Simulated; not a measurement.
# Self-trapping of an added hole in Al2O3 (R-3c), part 2 of 3

Question: is an added hole in Al2O3 (R-3c) a free carrier or a small polaron? The trial puts it on one O atom. The model is a cell of 80 host atoms; several levels of theory are compared, with their cost.

Plane-wave PAW DFT, PBE+U; relaxation of all atoms of a supercell at fixed charge in a uniform background; PAW set soft_1.

So far. Step 2 (Relaxation with the hole, PBE+U (4 eV)): Largest moments: 0.70 μB on O49, 0.04 μB on O45 and 0.04 μB on O57. The sizes of the moments in the atoms' spheres add to about 0.9 μB, shared by 1.6 atoms in effect, 97 % of it within 3.2 Å of the largest: the carrier is localised at or next to the trial site. Step 3 (The states that it is compared with): Among the unlike neighbours of O49, the distance changes most, or as much as any, to Al53, from 1.99 to 2.25 Å.

## Step 4: States in the gap, PBE+U (4 eV)

Level of this step: plane-wave PAW DFT, PBE+U; single point of a supercell at fixed charge in a uniform background; PAW set soft_1.

A single point on the relaxed atoms asks for the levels and how far each is spread.

qp1_M1_trap.U4/input.yaml

```yaml
crystal:
  checkpoint: "../qp1_M1_trap.U4relax.run"
  host: checkpoint
total_charge: 1
basis:
  ecutwfc: 420
  xc_grid: 2
hamiltonian:
  xc: pbe
  hubbard:
    sites: [{ species: O, l: p, u_eff: 4.0 }]
    projectors: ortho-atomic
  pseudopotentials: { kind: paw, paw: { folder: soft_1 } }
kpoints:
  mp_grid: { grid: [1, 1, 1] }
magnetization:
  spin_polarized: true
  initial_magnetization: 1
  spin_locking: { lock_magnetization: hard }
scf:
  occupations: { method: fixed }
  max_iter: 60
output:
  forces: true
  charged_corrections:
    epsilon: [3.29, 3.29, 3.26]
    static_epsilon: [9.66, 9.66, 11.75]
    defect_position: [0.625, 0.278075, 0.471925]
  eigenvalues: true
  eigenstates: { localisation: true }
  populations: true
  efg: {}
  write_density: true
  write_potential: true
  volumetric_format: npy
checkpoint:
  read: "../qp1_M1_trap.U4relax.run"
  write: "../qp1_M1_trap.U4.run"
  compress: false
  write_wavefunctions: true
  write_every: 100000
```

The run is started by

```sh
$ dft run input.yaml --threads 4 --pin off --max-ram 9420MiB --backend cpu --events-out ev --progress --plain --runs-dir out
```

Numbers of over 12 decimals in the logs are rounded to 6 here.

What it wrote:

```text
[...]
crystal.checkpoint: the structure is that of <dir>, a `relax` run, at its step 12: its result, under pbe at a charge of 1 e; 80 atoms read, 1 with a starting moment; crystal.structure_sha256 for this input is
[...]
Crystal: 80 atoms, lattice volume = 700.532 Å³
Basis set: ecut = 420 eV, 13721 PW (Γ), exchange–correlation on 144×144×144 points (8 copies of the dense FFT grid, shifted against one another)
Bands: 272, of which v1, the nominal top of the filled ones, is band 192 counted from 1 (191 counted from 0)
Symmetry: 1 space group operations
[...]
k-points: 1
[...]
Stability of the state it starts from, as read at its close in the collinear treatment: not read negative (Ritz values of 1 − χ₀K, real part plus size of imaginary part, from 0.20 to 0.83, by its mixing steps under no symmetry); [...]
Starting moments: Σ|m| = 1 μB on 1 of 80 sites; this step starts from the density that it was given
[...]
SCF iter   1: F=—  HF=-44497.252623 eV  |F-HF|=—  |Δ(HF+E_count)|=         —  Δρ=1.07e-6 (↑6.32e-7 ↓1.07e-6)  dr2=8.68e-9  dr2_m=1.41e-9  M=1.000 μB ∫|m|=1.100 μB  β_m=0.30  ethr=7.23e-12  ⟨swp⟩=4.0  Hψ=1278  notcnv=0
[...]
SCF iter   2: F=-44497.252623 eV  HF=-44497.252623 eV  |F-HF|=2.08e-9  |Δ(HF+E_count)|=  4.95e-10  Δρ=8.73e-7 (↑3.01e-7 ↓8.73e-7)  dr2=2.95e-9  dr2_m=1.28e-9  M=1.000 μB ∫|m|=1.100 μB  ethr=2.27e-12  ⟨swp⟩=6.0  Hψ=2207  notcnv=0
SCF 1 converged in 2 iterations: F = -44497.252623 eV  dr2 = 2.95e-9
[...]
SCF converged after 2 iterations
[...]
atom  45  O  V_zz =    -3.772890   η = 0.7180   by run symmetry: allowed
[...]
atom  49  O  V_zz =   +23.318790   η = 0.1785   by run symmetry: allowed
[...]
atom  53  Al V_zz =    +1.885130   η = 0.4563   by run symmetry: allowed
[...]
atom  54  Al V_zz =    +1.862801   η = 0.4673   by run symmetry: allowed
[...]
atom  58  O  V_zz =    -4.595372   η = 0.3866   by run symmetry: allowed
[...]
atom  80  O  V_zz =    -3.971773   η = 0.3972   by run symmetry: allowed
[...]
F Makov-Payne    = n/a  (the rows are of the electrons' constant alone; dft place-levels tells what screens the charge)
[...]
--- Band table (eV) ---
[...]
Occupation matrices written to <dir>
--- Löwdin populations: 80 sites ---
  site symbol       q [e]    m [muB]
     0     Al      1.6355    -0.0008
     1     Al      1.6495    -0.0124
  [... 13 atoms left out ...]
    15      O      6.8317     0.0006
  [... 1 atom left out ...]
    17      O      6.8299     0.0072
  [... 22 atoms left out ...]
    40     Al      1.6494    -0.0125
  [... 3 atoms left out ...]
    44      O      6.8220     0.0408
  [... 3 atoms left out ...]
    48      O      6.4033     0.8551
  [... 3 atoms left out ...]
    52     Al      1.6277    -0.0065
    53     Al      1.6284    -0.0066
  [... 3 atoms left out ...]
    57      O      6.8300     0.0069
  [... 21 atoms left out ...]
    79      O      6.8315     0.0011
  spilling = 0.007606 (of n_electrons = 383.000000)
[key lines of the parts left out:]
Magnetization: 1.0000 μB (192.0000 up, 191.0000 down)
Free energy (F): -44497.252623 eV
Fermi energy:    6.269071 (↑ 6.269071, ↓ 6.268480) eV
```

It took 15 s on 4 threads of Arm Neoverse V1, shared host; peak memory 1.3 GiB.

From eigenstates.tsv, first k-point; energies on the run's zero. The participation number counts the atoms that a state is spread over, of 80; bands count from 0.

| spin | band | energy (eV) | occupation | participation | largest share on | share |
| --- | --- | --- | --- | --- | --- | --- |
| down | 185 | 6.010 | 1.00 | 23.4 | O38 | 0.10 |
| down | 186 | 6.013 | 1.00 | 29.7 | O79 | 0.07 |
| down | 187 | 6.030 | 1.00 | 32.2 | O17 | 0.05 |
| down | 188 | 6.192 | 1.00 | 50.7 | O10 | 0.03 |
| down | 189 | 6.221 | 1.00 | 50.1 | O68 | 0.03 |
| down | 190 | 6.269 | 1.00 | 48.7 | O76 | 0.03 |
| down | 191 | 7.758 | 0.00 | 1.9 | O49 | 0.73 |
| down | 192 | 13.356 | 0.00 | 79.5 | Al53 | 0.02 |
| down | 193 | 15.681 | 0.00 | 61.2 | O49 | 0.03 |
| down | 194 | 15.713 | 0.00 | 63.3 | Al53 | 0.02 |
| down | 195 | 16.218 | 0.00 | 35.9 | Al53 | 0.08 |
| up | 186 | 6.003 | 1.00 | 22.5 | O38 | 0.09 |
| up | 187 | 6.005 | 1.00 | 27.9 | O67 | 0.08 |
| up | 188 | 6.014 | 1.00 | 33.1 | O29 | 0.06 |
| up | 189 | 6.189 | 1.00 | 49.7 | O70 | 0.03 |
| up | 190 | 6.204 | 1.00 | 48.5 | O29 | 0.03 |
| up | 191 | 6.269 | 1.00 | 49.5 | O48 | 0.03 |
| up | 192 | 13.339 | 0.00 | 79.3 | O49 | 0.02 |
| up | 193 | 15.641 | 0.00 | 57.6 | O49 | 0.05 |
| up | 194 | 15.672 | 0.00 | 61.5 | Al54 | 0.03 |
| up | 195 | 16.158 | 0.00 | 37.5 | Al53 | 0.08 |
| up | 196 | 16.328 | 0.00 | 48.9 | Al61 | 0.05 |

Under PBE+U (4 eV) at the zone centre alone, the highest filled state is spin up, spread over 50 of 80 atoms, and the lowest empty one, 1.49 eV above it, is spin down, spread over 2 of 80 atoms.

Valence electrons by atom (Löwdin), nearest atoms first, with the excess over far atoms of the same element, which can also hold differences between inequivalent host sites (the log counts sites from 0):

| atom | distance from the centre (Å) | electrons | excess |
| --- | --- | --- | --- |
| O49 | 0.18 | 6.403 | -0.431 |
| Al2 | 2.02 | 1.650 | 0.009 |
| Al41 | 2.02 | 1.649 | 0.009 |
| Al54 | 2.11 | 1.628 | -0.012 |
| Al53 | 2.12 | 1.628 | -0.013 |
| O16 | 2.52 | 6.832 | -0.003 |
| O80 | 2.52 | 6.832 | -0.003 |
| O18 | 2.64 | 6.830 | -0.004 |

The largest moments in the atoms' spheres: O49 0.70, O45 0.04, O57 0.04, O65 0.03, O47 0.02, O46 0.01 μB.

Isotropic hyperfine couplings from the contact spin densities (Fermi contact term with core polarisation, no dipolar part), the largest:

| atom | isotope | distance from the centre (Å) | contact spin density (e/Å³) | A (MHz) |
| --- | --- | --- | --- | --- |
| O49 | 17O | 0.18 | 0.435 | -39.1 |
| Al41 | 27Al | 2.02 | -0.0894 | -15.4 |
| Al2 | 27Al | 2.02 | -0.0890 | -15.4 |
| Al53 | 27Al | 2.12 | -0.0693 | -12.0 |
| Al54 | 27Al | 2.11 | -0.0679 | -11.7 |
| O57 | 17O | 2.65 | 0.0365 | -3.3 |
| O45 | 17O | 2.65 | 0.0362 | -3.3 |
| O65 | 17O | 2.75 | 0.0226 | -2.0 |
| O47 | 17O | 2.75 | 0.0204 | -1.8 |
| O16 | 17O | 2.52 | -0.0145 | 1.3 |

Spin density in the ac plane at fractional y = 0.278, through the centre, with atoms of Al and O within 0.45 Å of it.

Values in units of 1e-1 e/Å³, 13 rows by 16 columns, each cell a mean:
```
0.0 0.0 0.0 0.0 0.0 0.0 0.0 0.0 0.0 0.0 0.0 0.0 0.0 0.0 0.0 0.0
0.0 0.0 0.0 0.0 0.0 0.0 0.0 0.0 0.0 0.0 0.0 0.0 0.0 0.0 0.0 0.0
0.0 0.0 0.0 0.0 0.0 0.0 0.0 0.0 0.0 0.0 0.0 0.0 0.0 0.0 0.0 0.0
0.0 0.0 0.0 0.0 0.0 0.0 0.0 0.0 0.0 0.0 0.0 0.0 0.0 0.0 0.0 0.0
0.0 0.0 0.0 0.0 0.0 0.0 0.0 0.0 0.0 0.0 0.0 0.0 0.0 0.0 0.0 0.0
0.0 0.0 0.0 0.0 0.0 0.0 0.0 0.0 0.1 0.7 0.4 0.0 0.0 0.0 0.0 0.0
0.0 0.0 0.0 0.0 0.0 0.0 0.0 0.0 0.0 2.6 4.4 0.2 0.0 0.0 0.0 0.0
0.0 0.0 0.0 0.0 0.0 0.0 0.0 0.0 0.0 2.3 8.3 0.8 0.0 0.0 0.0 0.0
0.0 0.0 0.0 0.0 0.0 0.0 0.0 0.0 0.0 0.0 0.4 0.4 0.0 0.0 0.0 0.0
0.0 0.0 0.0 0.0 0.0 0.0 0.0 0.0 0.0 0.0 0.0 0.0 0.0 0.0 0.0 0.0
0.0 0.0 0.0 0.0 0.0 0.0 0.0 0.0 0.0 0.0 0.0 0.0 0.0 0.0 0.0 0.0
0.0 0.0 0.0 0.0 0.0 0.0 0.0 0.0 0.0 0.0 0.0 0.0 0.0 0.0 0.0 0.0
0.0 0.0 0.0 0.0 0.0 0.0 0.0 0.0 0.0 0.0 0.0 0.0 0.0 0.0 0.0 0.0
```
Columns run along a (10.4 Å), rows up along c (10.4 Å). Atoms in or near the plane, at fractional coordinates: Al at (0.32, 0.32), O at (0.13, 0.47), Al at (0.33, 0.82), O at (0.38, 0.53), O at (0.13, 0.97), Al at (0.84, 0.31), O at (0.87, 0.03), O at (0.63, 0.45), Al at (0.82, 0.83), O at (0.62, 0.97).

Valence density in the ac plane at fractional y = 0.278, through the centre, with atoms of Al and O within 0.45 Å of it. It is the smooth field of the valence electrons, not physical close to the nuclei.

Ten steps, logarithmic in the rise over the least value, from '_' (0.0 e/Å³) to '@' (7.6 e/Å³), each cell a mean:
```
::++##@@@@##==::--++####**==::--**@@@@%%**--::==**##**++--
::::++##%%%%++--::--==++++--::::==**%%%%**==::::--==++==::
....::==++**++--::..::----::::....--==++++==::....::--::::
::::....::::--::..____..::::::::::....::--::::..__....::::
====--::..____..........::::--====--..____............::--
==++++==::________..::::::::--++++++--..______....::::::--
--==++==--..________..::::::::==++++==::..______..::::::::
..::--==--::..________........::--====--..________........
....::::::::..::::....____........::--::::::::::....__....
::------::..::--====--::..__....::::::..::::--====--......
--++**++==::::--++****++--....--======::..::==**##**==::::
--**%%@@##++::::==##%%##++--::==**%%##++--::--**##%%**==::
::++##@@@@##==::--++####**==::--**%%@@%%++--::==**##**++--
::::++##%%##++--::--==++==--::::--**%%%%##==::::--++++==::
....::--++++++--::..::----::::....--++****==--....::----::
::::....::::--::..____..::::::::::....::----::........::::
====--::..____..........::::--====--..____............::--
==++++==::________..::::::::--==++==--..______....::::::--
--==++++--..________..::::::::--==++==::________..::::::::
..::--==--::..________........::------::..________........
....::::::::..::::....____......::::::::..::::::....__....
::------::..::--====--::......::----::..::::--====--......
--++**++==::::--++****++--::::==++**++--::::==**##**==::..
--**%%%%##++::::==##%%##++--::==##%%%%**--::--**%%%%**==::
```
Columns run along a (10.4 Å), rows up along c (10.4 Å). Atoms in or near the plane, at fractional coordinates: Al at (0.32, 0.32), O at (0.13, 0.47), Al at (0.33, 0.82), O at (0.38, 0.53), O at (0.13, 0.97), Al at (0.84, 0.31), O at (0.87, 0.03), O at (0.63, 0.45), Al at (0.82, 0.83), O at (0.62, 0.97).

Electrostatic potential energy in the ac plane at fractional y = 0.278, through the centre, with atoms of Al and O within 0.45 Å of it. With pseudopotentials it is smooth inside the atoms' cores, unlike the true potential.

Values in eV, 13 rows by 16 columns, each cell a mean:
```
  7 -10 -24  -2   3  -1  -4   7   7 -11 -24  -2   2  -2  -3   7
 11  11   6   5  -4  -1   0  10  11  11   6   5  -4   0   0  10
  9  11  13  12   3   0  -4   4   9  11  13  12   4  -1  -5   4
  7   3   7  12  12   8   4   7   7   2   7  11  12   9   4   7
 10   2  -3   5  12  13  12  11  10   5  -1   6  12  13  12  12
 10   2   3   5   7  -2   8  10  10   6   5   6   8  -1   8  10
  6 -20 -18   5   7 -11 -10   8   7 -18 -17   5   8 -11 -10   7
  9   4 -12  -2  -4  -2   5  10  10   1 -17  -5  -1  -2   4   9
 11  12  13  10  -2   5  -3   8  11  12  11   9   0  -1  -3   5
  7   6  11  13   9   0  -3   4   7   7  11  12  10   2  -3   1
  8   2   1   9  13  12  10  10   9   1   0   9  13  12  10   9
 11   7  -2   2  10  11  12  11  11   6  -2   3  10  11  12  11
  7 -12  -4   7   7 -14  -2   8   7 -13  -4   7   6 -15  -2   8
```
Columns run along a (10.4 Å; values clipped at the 3rd and 97th percentile), rows up along c (10.4 Å). Atoms in or near the plane, at fractional coordinates: Al at (0.32, 0.32), O at (0.13, 0.47), Al at (0.33, 0.82), O at (0.38, 0.53), O at (0.13, 0.97), Al at (0.84, 0.31), O at (0.87, 0.03), O at (0.63, 0.45), Al at (0.82, 0.83), O at (0.62, 0.97).

Uncorrected and at zero smearing, the relaxed cell lies 0.22 eV below the carrier in the undistorted cell.

## Step 5: Placing the level against the band edges

A charged cell interacts with its images and has another zero of potential than the host, so place-levels corrects and aligns it with a run of the defect-free crystal.

levels.U4.yaml

```yaml
host:
  run: host.U4.run
states: [qp1_M1_trap.U4.run, q0_ideal.U4.run]
geometry_from:
  qp1_M1_trap.U4.run: qp1_M1_trap.U4relax.run
  q0_ideal.U4.run: q0_ideal.U4relax.run
  host.U4.run: host.U4relax.run
chemical_potentials: {}
```

The run is started by

```sh
$ dft place-levels levels.U4.yaml -- --threads 4 --pin off --max-ram 9420MiB
```

What it wrote:

```text
(+1/0) 0.039 eV above the valence edge, 7.046 eV under the conduction edge
formation energy of charge +1: -0.039 eV with the Fermi level at the valence edge
formation energy of charge 0: +0.000 eV with the Fermi level at the valence edge
  edges by pbe, gap 7.085 eV; the host is sampled to repeats of 9.62 Å
  the defect's cells are sampled to repeats of 9.62 Å, like sampling
  charge +1: -44497.0411 eV with its correction of +0.211 eV, at epsilon [9.66, 9.66, 11.75], aligned at sites: -0.0156 eV, mean over 29 atomic sites at or beyond 4.81 Å from the host's site at [0.6250, 0.2783, 0.4717] by the defect at [0.6250, 0.2781, [...]
  charge +1: by its spins about the atoms it stands at 0.625 0.301 0.450, with an rms radius of about 1.7 Å (1.0 1.0 1.0 Å across the planes of the cell's vectors)
  charge 0: +0.000 eV for its dipole among its images, +0.000 omitted
  of states[0] (qp1_M1_trap.U4.run): its only k-point is the zone centre, where a defect's energies can be off by tenths of an eV or more: see "From the zone centre to a mesh" in the quickstart
  of states[1] (q0_ideal.U4.run): its only k-point is the zone centre, where a defect's energies can be off by tenths of an eV or more: see "From the zone centre to a mesh" in the quickstart
```

Run time: 0.18 s. Hardware: 4 threads.

Counted from the neutral cell, this state lies 0.04 eV below a free hole at the valence top.

## Step 6: Koopmans check

With the atoms held, the hole is filled again. If the energy is linear in the filling of the trapped state, its one-particle level equals the difference of the two total energies; the miss tells whether the cure for self-interaction is too weak or too strong.

vertical.U4.yaml

```yaml
host:
  run: host.U4.run
states: [qp1_M1_trap.U4.run, q0_ideal.U4.run]
geometry_from:
  qp1_M1_trap.U4.run: qp1_M1_trap.U4relax.run
  q0_ideal.U4.run: q0_ideal.U4relax.run
  host.U4.run: host.U4relax.run
  qp1_M1_trap.U4.at_q0.run: qp1_M1_trap.U4relax.run
chemical_potentials: {}
epsilon: [3.29, 3.29, 3.26]
static_epsilon: [9.66, 9.66, 11.75]
vertical:
  - { from: qp1_M1_trap.U4.run, to: qp1_M1_trap.U4.at_q0.run, alignment: { sites: { defect_position: [0.625, 0.278075, 0.471925] } } }
```

The run is started by

```sh
$ dft place-levels vertical.U4.yaml -- --threads 4 --pin off --max-ram 9420MiB
```

What it wrote:

```text
[...]
(+1/0) 0.039 eV above the valence edge, 7.046 eV under the conduction edge
formation energy of charge +1: -0.039 eV with the Fermi level at the valence edge
formation energy of charge 0: +0.000 eV with the Fermi level at the valence edge
vertical +1 to 0: -5.292 eV against the conduction edge, +1.793 eV against the valence edge
  from vertical[0].from (qp1_M1_trap.U4.run) to vertical[0].to (qp1_M1_trap.U4.at_q0.run): correction +0.269 eV (with +0.000 eV of the moments' energy among images, +0.000 omitted), at epsilon [3.29, 3.29, 3.26], the first's at [9.66, 9.66, 11.75]; [...]
  one-particle level at charge +1: +1.042 eV over the valence edge, correction -0.436 eV
  of that level: its mesh has one k-point along a cell vector, or a list of points, so that it can be tenths of an eV off: output.eigenstates.nscf_kmesh removes part of the error, and two divisions an axis in kpoints.mp_grid remove most of it
  one-particle level at charge 0: +2.618 eV over the valence edge, correction +0.975 eV
[...]
edges by pbe, gap 7.085 eV; the host is sampled to repeats of 9.62 Å
  the defect's cells are sampled to repeats of 9.62 Å, like sampling
[...]
charge +1: by its potential at epsilon [3.29, 3.29, 3.26] it stands at 0.625 0.295 0.455, with an rms radius of about 0.0 Å (0.0 0.0 0.0 Å across the planes of the cell's vectors)
  charge 0: +0.000 eV for its dipole among its images, +0.000 omitted
[...]
of vertical[0].from (qp1_M1_trap.U4.run): its only k-point is the zone centre, where a defect's energies can be off by tenths of an eV or more: see "From the zone centre to a mesh" in the quickstart
  of vertical[0].to (qp1_M1_trap.U4.at_q0.run): its only k-point is the zone centre, where a defect's energies can be off by tenths of an eV or more: see "From the zone centre to a mesh" in the quickstart
```

Wall time 0.29 s (4 threads).

For the trial state:

| vertical level from total energies (eV) | its correction (eV) | one-particle level at charge +1 (eV) | at charge 0 (eV) |
| --- | --- | --- | --- |
| 1.79 | 0.27 | 1.04 | 2.62 |

All above the valence top and corrected for the images. The level at charge +1 misses the vertical level by 0.75 eV.

[end of part 2 of 3]

[Logs are printed without paths, hosts, clocks, repeated set-up lines and the standing remarks that a program may print on its own settings, such as how far it seeks lower states.]

[Hosts, paths, dates, database ids (printed as entryN), source tags and the programs' standing remarks are cut or masked in the printed files.]

[For some hosts the program warned that the k-mesh of the response run may be too coarse for force constants and the static dielectric constant; such warnings are not shown here.]
